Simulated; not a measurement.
Some values are withheld and marked by numbers in brackets.

```
SnS (Fm-3m): from the cell to its phonons
1.0
     0.00000    2.86967    2.86967
     2.86967    0.00000    2.86967
     2.86967    2.86967    0.00000
Sn S
1 1
Direct
  0.50000 0.50000 0.50000
  0.00000 0.00000 0.00000
# method: DFT PBEsol, scalar-relativistic, plane waves, PAW; PAW set soft_1
# program: unnamed code
# settings of one run: cutoff 420 eV, 8×8×8 k-mesh, 4×4×4 q-mesh, fixed occupations, PAW set soft 1
# cost: 4 runs, 8.9 min in all on 4 threads of AMD EPYC 7R43, shared host (the runs of this entry)
# notes: In doubt: the program warns that the response may not be converged on this k-mesh (in some of the runs), which bears on the force constants and all frequencies. Spin-orbit coupling is left out, which can matter for the heavy elements here. The PAW files were made for PBE and serve the other functionals too. In at least one run the field response is not settled by the k meshes in reach, so its dielectric tensor, Born charges and longitudinal modes are rough. These are harmonic frequencies at zero temperature: anharmonic shifts, linewidths and thermal expansion are left out.
# space group after relaxation (within 0.01 Å): Fm-3m
# volume per atom: 23.6 Å³
# gap on the k-mesh: 0.696 eV
# highest optical mode at the zone centre (no LO-TO term): 54.5 cm⁻¹
# top of the zone-centre spectrum with the field: [1]
# lowest optical zone-centre mode: 54.5 cm⁻¹
# lowest mode on the q mesh (acoustic modes at Γ apart): 44.1 cm⁻¹
# highest frequency on the path or at a solved wavevector: 238 cm⁻¹
# zero-point energy per atom: 22.2 meV
# heat capacity at 300 K: 24.1 J/(mol atoms K)
# vibrational entropy at 300 K: 42.0 J/(mol atoms K)
# Debye temperature (second moment): 244 K
# imaginary modes on the 4×4×4 q mesh: none
```

Q: Give the missing entries.

[1] top of the zone-centre spectrum with the field (SnS (Fm-3m)): 131 cm⁻¹. With the macroscopic field of the longitudinal modes the top of the zone-centre spectrum lies at 131 cm⁻¹, against 54 cm⁻¹ without it.

[Logs are printed without paths, hosts, clocks, repeated set-up lines and the standing remarks that a program may print on its own settings, such as how far it seeks lower states.]

[Hosts, paths, dates, database ids (printed as entryN), source tags and the programs' standing remarks are cut or masked in the printed files.]
